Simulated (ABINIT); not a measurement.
# Mg2Si (Fm-3m): bands and cutoff in G0W0 with ABINIT

What does each rung of G0W0 on Mg2Si (Fm-3m) cost, and what does it buy?

Main program and level: ABINIT 10.8.3; LDA and many-body steps on it, plane waves.

**1. The starting structure**

Symmetry: Fm-3m, No. 225, cubic system. Conventional cell: a = 6.350 Å, b = 6.350 Å, c = 6.350 Å, α = 90.00°, β = 90.00°, γ = 90.00°. Nearest to Mg lie 4 Si at 2.75 Å. Nearest to Si lie 8 Mg at 2.75 Å. Farther neighbours are not listed.

The cell and positions come from the Crystallography Open Database and are kept as given unless a step says otherwise.

**2. Empty states on the mesh, 4×4×4 mesh, 1182 bands**

This step: ABINIT 10.8.3; DFT, LDA, plane waves, norm-conserving pseudopotentials.

The sums over transitions need many empty states on a uniform mesh; this step solves for them.

Contents of run.abi:

```
acell 3*1.0 Angstrom
rprim 
  -0.000000000000 3.175000000000 3.175000000000
  3.175000000000 -0.000000000000 3.175000000000
  3.175000000000 3.175000000000 -0.000000000000
ntypat 2
znucl 12 14
natom 3
typat 1 1 2
xred 
  0.250000000000 0.250000000000 0.250000000000
  0.750000000000 0.750000000000 0.750000000000
  0.000000000000 0.000000000000 0.000000000000
pp_dirpath "pseudos"
pseudos "Mg.upf, Si.upf"
ecut 38
ngkpt 4 4 4
nshiftk 1
shiftk 0 0 0
kptopt 1
chksymbreak 0
irdden 1
istwfk *1
nband 1182
prtvol 0
optdriver 6
gwr_task "HDIAGO"
paral_kgb 0
occopt 1
indata_prefix "in"
outdata_prefix "out"
tmpdata_prefix "tmp"
```

Started as:

```console
> OMP_NUM_THREADS=1 mpirun -n 4 abinit run.abi > log
```

Log:

```text
.Version 10.8.3 of ABINIT. v10.8.2 released Aug 2026.

 Symmetries : space group Fm -3 m (#225); Bravais cF (face-center cubic)
[... echo of the input left out ...]
== DATASET  1 ==================================================================
-   mpi_nproc: 4, omp_nthreads: 1 (-1 if OMP is not activated)

--- !DatasetInfo
iteration_state: {dtset: 1, }
dimensions: {natom: 3, nkpt: 8, mband: 1182, nsppol: 1, nspinor: 1, nspden: 1, mpw: 4909, }
cutoff_energies: {ecut:  38.0, pawecutdg:  -1.0, }
[...]
Indirect band gap semiconductor
 Fundamental gap:     0.158 (eV)
   VBM:     4.116 (eV) at k: [ 0.0000E+00,  0.0000E+00,  0.0000E+00]
   CBM:     4.274 (eV) at k: [ 5.0000E-01,  5.0000E-01,  0.0000E+00]
 Direct gap:         1.713 (eV) at k: [ 0.0000E+00,  0.0000E+00,  0.0000E+00]

== END DATASET(S) ==============================================================
================================================================================

 -outvars: echo values of variables after computation  --------
           etotal      0.0000000000E+00
            nband        1182
             nkpt           8
          spgroup         225
 [... the other variables as echoed above ...]

 Calculation completed.
```

Run time: 2.9 min. Hardware: 4 MPI ranks of Arm Neoverse V1, shared host; peak memory 5.6 GiB; 12 min of CPU time.

Numbers from this step:

```yaml
gap: 0.1581 eV
k_of_the_valence_top: 0, 0, 0
k_of_the_conduction_bottom: 0.5, 0.5, 0
least_direct_gap: 1.713 eV
k_points_computed: 8
lowest_point_of_the_top_converged_band_above_the_valence_top: 385.8614 eV
```

On this mesh the gap is 0.158 eV.

The density comes from a self-consistent run that is not shown.

**3. Screening, 4×4×4 mesh, 157 bands, screening to 125.2 eV**

The RPA dielectric matrix is built and inverted for each q.

This step: RPA screening on LDA, plane waves, norm-conserving pseudopotentials.

run.abi, as its differences from that of step 2:

```diff
@@ -21,10 +21,11 @@
 chksymbreak 0
-irdden 1
 istwfk *1
-nband 1182
-prtvol 0
-optdriver 6
-gwr_task "HDIAGO"
-paral_kgb 0
 occopt 1
+irdwfk 1
+optdriver 3
+nband 157
+ecuteps 4.6
+inclvkb 2
+awtr 1
+symchi 1
 indata_prefix "in"
```

Log:

```text
.Version 10.8.3 of ABINIT. v10.8.2 released Aug 2026.

 Symmetries : space group Fm -3 m (#225); Bravais cF (face-center cubic)
[... echo of the input left out ...]
== DATASET  1 ==================================================================
-   mpi_nproc: 4, omp_nthreads: 1 (-1 if OMP is not activated)

--- !DatasetInfo
iteration_state: {dtset: 1, }
dimensions: {natom: 3, nkpt: 8, mband: 157, nsppol: 1, nspinor: 1, nspden: 1, mpw: 4909, }
cutoff_energies: {ecut:  38.0, pawecutdg:  -1.0, }
electrons: {nelect:   2.40000000E+01, charge:   0.00000000E+00, occopt:   1.00000000E+00, tsmear:   1.00000000E-02, }

 SCREENING: Calculation of the susceptibility and dielectric matrices

 Based on a program developped by R.W. Godby, V. Olevano, G. Onida, and L. Reining.
 Incorporated in ABINIT by V. Olevano, G.-M. Rignanese, and M. Torrent.
.Using double precision arithmetic ; gwpc =  8

[... cell and pseudopotentials left out ...]
--------------------------------------------------------------------------------

 ==== K-mesh for the wavefunctions ====
 Number of points in the irreducible wedge :     8
[... list of points left out ...]
 Together with 48 symmetry operations and time-reversal symmetry
 yields    64 points in the full Brillouin Zone.

 ==== Q-mesh for the screening function ====
 Number of points in the irreducible wedge :     8
[... list of points left out ...]
 Together with 48 symmetry operations and time-reversal symmetry
 yields    64 points in the full Brillouin Zone.

 setmesh: FFT mesh size selected  =    32x   32x   32
          total number of points  =        32768

 vcoul_init : cutoff-mode = AUXILIARY_FUNCTION
 q-points for optical limit:   1
     1)      0.000010    0.000020    0.000030

- screening: taking advantage of time-reversal symmetry
- Maximum band index for partially occupied states nbvw = 12
- Remaining bands to be divided among processors   nbcw = 145
- Number of bands treated by each node ~36

 Number of electrons calculated from density =   24.0000; Expected =   24.0000
 average of density, n =  0.055559
 r_s =    1.6257
 omega_plasma =   22.7370 [eV]

 calculating chi0 at frequencies [eV] :
  1    0.000000E+00    0.000000E+00
  2    0.000000E+00    2.273696E+01

--------------------------------------------------------------------------------
  q-point number  1        q = ( 0.000000, 0.000000, 0.000000) [r.l.u.]
--------------------------------------------------------------------------------
[... chi0 elements left out ...]
 For q-point:  0.000010 0.000020 0.000030
  dielectric constant =  30.8773
  dielectric constant without local fields =  35.1091

  Average fulfillment of the sum rule on Im[epsilon] for q-point    1 :     62.48  [%]
[... wings left out ...]
  q-point number  2        q = ( 0.250000, 0.000000, 0.000000) [r.l.u.]
--------------------------------------------------------------------------------
[... chi0 elements left out ...]
  Average fulfillment of the sum rule on Im[epsilon] for q-point    2 :     68.11  [%]

 [... 6 further q-points ...]
```

Elapsed: 42 s, on 4 MPI ranks; peak memory 1.3 GiB.

This step gave:

* ε∞ with local fields, on this mesh, along the program's q direction: 30.88
* the same without local fields: 35.11
* plasma frequency: 22.74 eV
* plane waves in the screening matrix: 181

Local fields lower ε∞ by 12 %.

**4. 157 bands, 125.2 eV**

The self-energy is evaluated for the states that the input lists, and the levels follow from it, in one-shot runs by the linearised quasiparticle equation.

This step: G0W0 on LDA, plane waves, norm-conserving pseudopotentials.

run.abi, as its differences from that of step 3:

```diff
@@ -24,8 +24,19 @@
 irdwfk 1
-optdriver 3
+optdriver 4
 nband 157
+gwcalctyp 0
+ecutsigx 38
+symsigma 1
+nkptgw 3
+kptgw 
+  0.0000000000 0.0000000000 0.0000000000
+  0.5000000000 0.5000000000 0.0000000000
+  0.5000000000 0.0000000000 0.0000000000
+bdgw 
+  10 16
+  11 14
+  11 15
 ecuteps 4.6
-inclvkb 2
-awtr 1
-symchi 1
+irdscr 1
+ppmodel 1
 indata_prefix "in"
```

Log:

```text
.Version 10.8.3 of ABINIT. v10.8.2 released Aug 2026.

 Symmetries : space group Fm -3 m (#225); Bravais cF (face-center cubic)
[... echo of the input left out ...]
== DATASET  1 ==================================================================
-   mpi_nproc: 4, omp_nthreads: 1 (-1 if OMP is not activated)

--- !DatasetInfo
iteration_state: {dtset: 1, }
dimensions: {natom: 3, nkpt: 8, mband: 157, nsppol: 1, nspinor: 1, nspden: 1, mpw: 4909, }
cutoff_energies: {ecut:  38.0, pawecutdg:  -1.0, }
electrons: {nelect:   2.40000000E+01, charge:   0.00000000E+00, occopt:   1.00000000E+00, tsmear:   1.00000000E-02, }

 SIGMA: Calculation of the GW corrections

 Based on a program developped by R.W. Godby, V. Olevano, G. Onida, and L. Reining.
 Incorporated in ABINIT by V. Olevano, G.-M. Rignanese, and M. Torrent.
.Using double precision arithmetic ; gwpc =  8

[... cell and pseudopotentials left out ...]
--------------------------------------------------------------------------------

 ==== K-mesh for the wavefunctions ====
 Number of points in the irreducible wedge :     8
[... list of points left out ...]
 Together with 48 symmetry operations and time-reversal symmetry
 yields    64 points in the full Brillouin Zone.

 ==== Q-mesh for screening function ====
 Number of points in the irreducible wedge :     8
[... list of points left out ...]
 Together with 48 symmetry operations and time-reversal symmetry
 yields    64 points in the full Brillouin Zone.

 vcoul_init : cutoff-mode = AUXILIARY_FUNCTION
 q-points for optical limit:   1
     1)      0.000010    0.000020    0.000030
 setmesh: FFT mesh size selected  =    48x   48x   48
          total number of points  =       110592

 Number of electrons calculated from density =   24.0000; Expected =   24.0000
 average of density, n =  0.055559
 r_s =    1.6257
 omega_plasma =   22.7370 [eV]

 === KS Band Gaps ===
  >>>> For spin  1
   Minimum direct gap =   1.7134 [eV], located at k-point      :   0.0000  0.0000  0.0000
   Fundamental gap    =   0.1581 [eV], Top of valence bands at :   0.0000  0.0000  0.0000
                                       Bottom of conduction at :   0.5000  0.5000  0.0000
 SIGMA fundamental parameters:
 PLASMON POLE MODEL  1
 number of plane-waves for SigmaX                 4909
 number of plane-waves for SigmaC and W            181
 number of plane-waves for wavefunctions          4909
 number of bands                                   157
 number of independent spin polarizations            1
 number of spinorial components                      1
 number of k-points in IBZ                           8
 number of q-points in IBZ                           8
 number of symmetry operations                      48
 number of k-points in BZ                           64
 number of q-points in BZ                           64
 number of frequencies for dSigma/dE                 9
 frequency step for dSigma/dE [eV]                0.25
 number of omega for Sigma on real axis              0
 max omega for Sigma on real axis  [eV]           0.00
 zcut for avoiding poles [eV]                     0.10

 EPSILON^-1 parameters (SCR file):
 dimension of the eps^-1 matrix on file            181
 dimension of the eps^-1 matrix used               181
 number of plane-waves for wavefunctions          4909
 number of bands                                   157
 number of q-points in IBZ                           8
 number of frequencies                               2
 number of real frequencies                          1
 number of imag frequencies                          1

 matrix elements of self-energy operator (all in [eV])

 Perturbative Calculation

--- !SelfEnergy_ee
iteration_state: {dtset: 1, }
kpoint     : [   0.000,    0.000,    0.000, ]
spin       : 1
KS_gap     :    1.713
QP_gap     :    2.271
Delta_QP_KS:    0.558
data: !SigmaeeData |
     Band     E0 <VxcDFT>   SigX SigC(E0)      Z dSigC/dE  Sig(E)    E-E0       E
       10   4.116 -10.093 -11.346   0.549   0.753  -0.328 -10.623  -0.530   3.585
       11   4.116 -10.093 -11.346   0.549   0.753  -0.328 -10.623  -0.530   3.585
       12   4.116 -10.093 -11.346   0.549   0.753  -0.328 -10.623  -0.530   3.585
       13   5.829  -9.450  -5.237  -4.176   0.764  -0.309  -9.422   0.028   5.857
       14   6.620  -9.732  -5.448  -3.978   0.763  -0.311  -9.498   0.233   6.853
       15   6.620  -9.732  -5.448  -3.978   0.763  -0.311  -9.498   0.233   6.853
[...]
--- !SelfEnergy_ee
iteration_state: {dtset: 1, }
kpoint     : [   0.500,    0.500,    0.000, ]
spin       : 1
KS_gap     :    2.115
QP_gap     :    2.593
Delta_QP_KS:    0.479
data: !SigmaeeData |
     Band     E0 <VxcDFT>   SigX SigC(E0)      Z dSigC/dE  Sig(E)    E-E0       E
[...]
--- !SelfEnergy_ee
iteration_state: {dtset: 1, }
kpoint     : [   0.500,    0.000,    0.000, ]
spin       : 1
KS_gap     :    1.833
QP_gap     :    2.506
Delta_QP_KS:    0.673
data: !SigmaeeData |
     Band     E0 <VxcDFT>   SigX SigC(E0)      Z dSigC/dE  Sig(E)    E-E0       E
[...]
13   5.239  -9.984  -5.926  -3.832   0.765  -0.308  -9.811   0.172   5.412
       14   6.629  -9.011  -4.728  -4.075   0.765  -0.306  -8.852   0.159   6.788
       15   6.629  -9.011  -4.728  -4.075   0.765  -0.306  -8.852   0.159   6.788

== END DATASET(S) ==============================================================
================================================================================

 -outvars: echo values of variables after computation  --------
           etotal      0.0000000000E+00
            nband         157
             nkpt           8
          spgroup         225
 [... the other variables as echoed above ...]

 Calculation completed.
```

Wall time 16 s (4 MPI ranks); peak memory 1.2 GiB; 64 s of CPU time.

Numbers from this step:

* G0W0 gap on the points computed: 0.6720 eV
* starting gap on the mesh: 0.1581 eV
* k of the valence top: 0, 0, 0
* k of the conduction bottom: 0.5, 0.5, 0
* Z at the valence top: 0.753
* Z at the conduction bottom: 0.776
* least direct G0W0 gap on the computed points: 2.272 eV

The gap on the mesh goes from 0.16 eV to 0.67 eV, a correction of +0.51 eV.

**5. Screening, 4×4×4 mesh, 242 bands, screening to 170.3 eV**

This step: RPA screening on LDA, plane waves, norm-conserving pseudopotentials.

run.abi, as its differences from that of step 4:

```diff
@@ -24,19 +24,8 @@
 irdwfk 1
-optdriver 4
-nband 157
-gwcalctyp 0
-ecutsigx 38
-symsigma 1
-nkptgw 3
-kptgw 
-  0.0000000000 0.0000000000 0.0000000000
-  0.5000000000 0.5000000000 0.0000000000
-  0.5000000000 0.0000000000 0.0000000000
-bdgw 
-  10 16
-  11 14
-  11 15
-ecuteps 4.6
-irdscr 1
-ppmodel 1
+optdriver 3
+nband 242
+ecuteps 6.26
+inclvkb 2
+awtr 1
+symchi 1
 indata_prefix "in"
```

Log:

```text
.Version 10.8.3 of ABINIT. v10.8.2 released Aug 2026.

 Symmetries : space group Fm -3 m (#225); Bravais cF (face-center cubic)
[... echo of the input left out ...]
== DATASET  1 ==================================================================
-   mpi_nproc: 4, omp_nthreads: 1 (-1 if OMP is not activated)

--- !DatasetInfo
iteration_state: {dtset: 1, }
dimensions: {natom: 3, nkpt: 8, mband: 242, nsppol: 1, nspinor: 1, nspden: 1, mpw: 4909, }
cutoff_energies: {ecut:  38.0, pawecutdg:  -1.0, }
electrons: {nelect:   2.40000000E+01, charge:   0.00000000E+00, occopt:   1.00000000E+00, tsmear:   1.00000000E-02, }

 SCREENING: Calculation of the susceptibility and dielectric matrices

 Based on a program developped by R.W. Godby, V. Olevano, G. Onida, and L. Reining.
 Incorporated in ABINIT by V. Olevano, G.-M. Rignanese, and M. Torrent.
.Using double precision arithmetic ; gwpc =  8

[... cell and pseudopotentials left out ...]
--------------------------------------------------------------------------------

 ==== K-mesh for the wavefunctions ====
 Number of points in the irreducible wedge :     8
[... list of points left out ...]
 Together with 48 symmetry operations and time-reversal symmetry
 yields    64 points in the full Brillouin Zone.

 ==== Q-mesh for the screening function ====
 Number of points in the irreducible wedge :     8
[... list of points left out ...]
 Together with 48 symmetry operations and time-reversal symmetry
 yields    64 points in the full Brillouin Zone.

 setmesh: FFT mesh size selected  =    36x   36x   36
          total number of points  =        46656

 vcoul_init : cutoff-mode = AUXILIARY_FUNCTION
 q-points for optical limit:   1
     1)      0.000010    0.000020    0.000030

- screening: taking advantage of time-reversal symmetry
- Maximum band index for partially occupied states nbvw = 12
- Remaining bands to be divided among processors   nbcw = 230
- Number of bands treated by each node ~57

 Number of electrons calculated from density =   24.0000; Expected =   24.0000
 average of density, n =  0.055559
 r_s =    1.6257
 omega_plasma =   22.7370 [eV]

 calculating chi0 at frequencies [eV] :
  1    0.000000E+00    0.000000E+00
  2    0.000000E+00    2.273696E+01

--------------------------------------------------------------------------------
  q-point number  1        q = ( 0.000000, 0.000000, 0.000000) [r.l.u.]
--------------------------------------------------------------------------------
[... chi0 elements left out ...]
 For q-point:  0.000010 0.000020 0.000030
  dielectric constant =  30.8900
  dielectric constant without local fields =  35.1117

  Average fulfillment of the sum rule on Im[epsilon] for q-point    1 :     73.45  [%]
[... wings left out ...]
  q-point number  2        q = ( 0.250000, 0.000000, 0.000000) [r.l.u.]
--------------------------------------------------------------------------------
[... chi0 elements left out ...]
  Average fulfillment of the sum rule on Im[epsilon] for q-point    2 :     78.78  [%]

 [... 6 further q-points ...]
```

It took 2.2 min on 4 MPI ranks; peak memory 2.2 GiB.

This step gave:

* ε∞ with local fields, on this mesh, along the program's q direction: 30.89
* the same without local fields: 35.11
* plasma frequency: 22.74 eV
* plane waves in the screening matrix: 331

[end of part 1 of 2]

[Paths, hosts, dates, memory and timing lines, banners, echoed tables and standing remarks are left out of the program output.]

[Logs are printed without paths, hosts, clocks, repeated set-up lines and the standing remarks that a program may print on its own settings, such as how far it seeks lower states.]

[Runs of the session that timed out or met a known fault of the program may be left out.]

[Hosts, paths, dates, database ids (printed as entryN), source tags and the programs' standing remarks are cut or masked in the printed files.]

[G0W0 gaps are taken among the corrected bands and points alone; a level outside them can change the order at an edge.]

[Where the unnamed code stands beside ABINIT at settings called matched, ABINIT's density can come from a denser mesh and the files from another edition; pairs whose starting gaps differed by over 0.03 eV were left out, so agreement reads better than it is.]
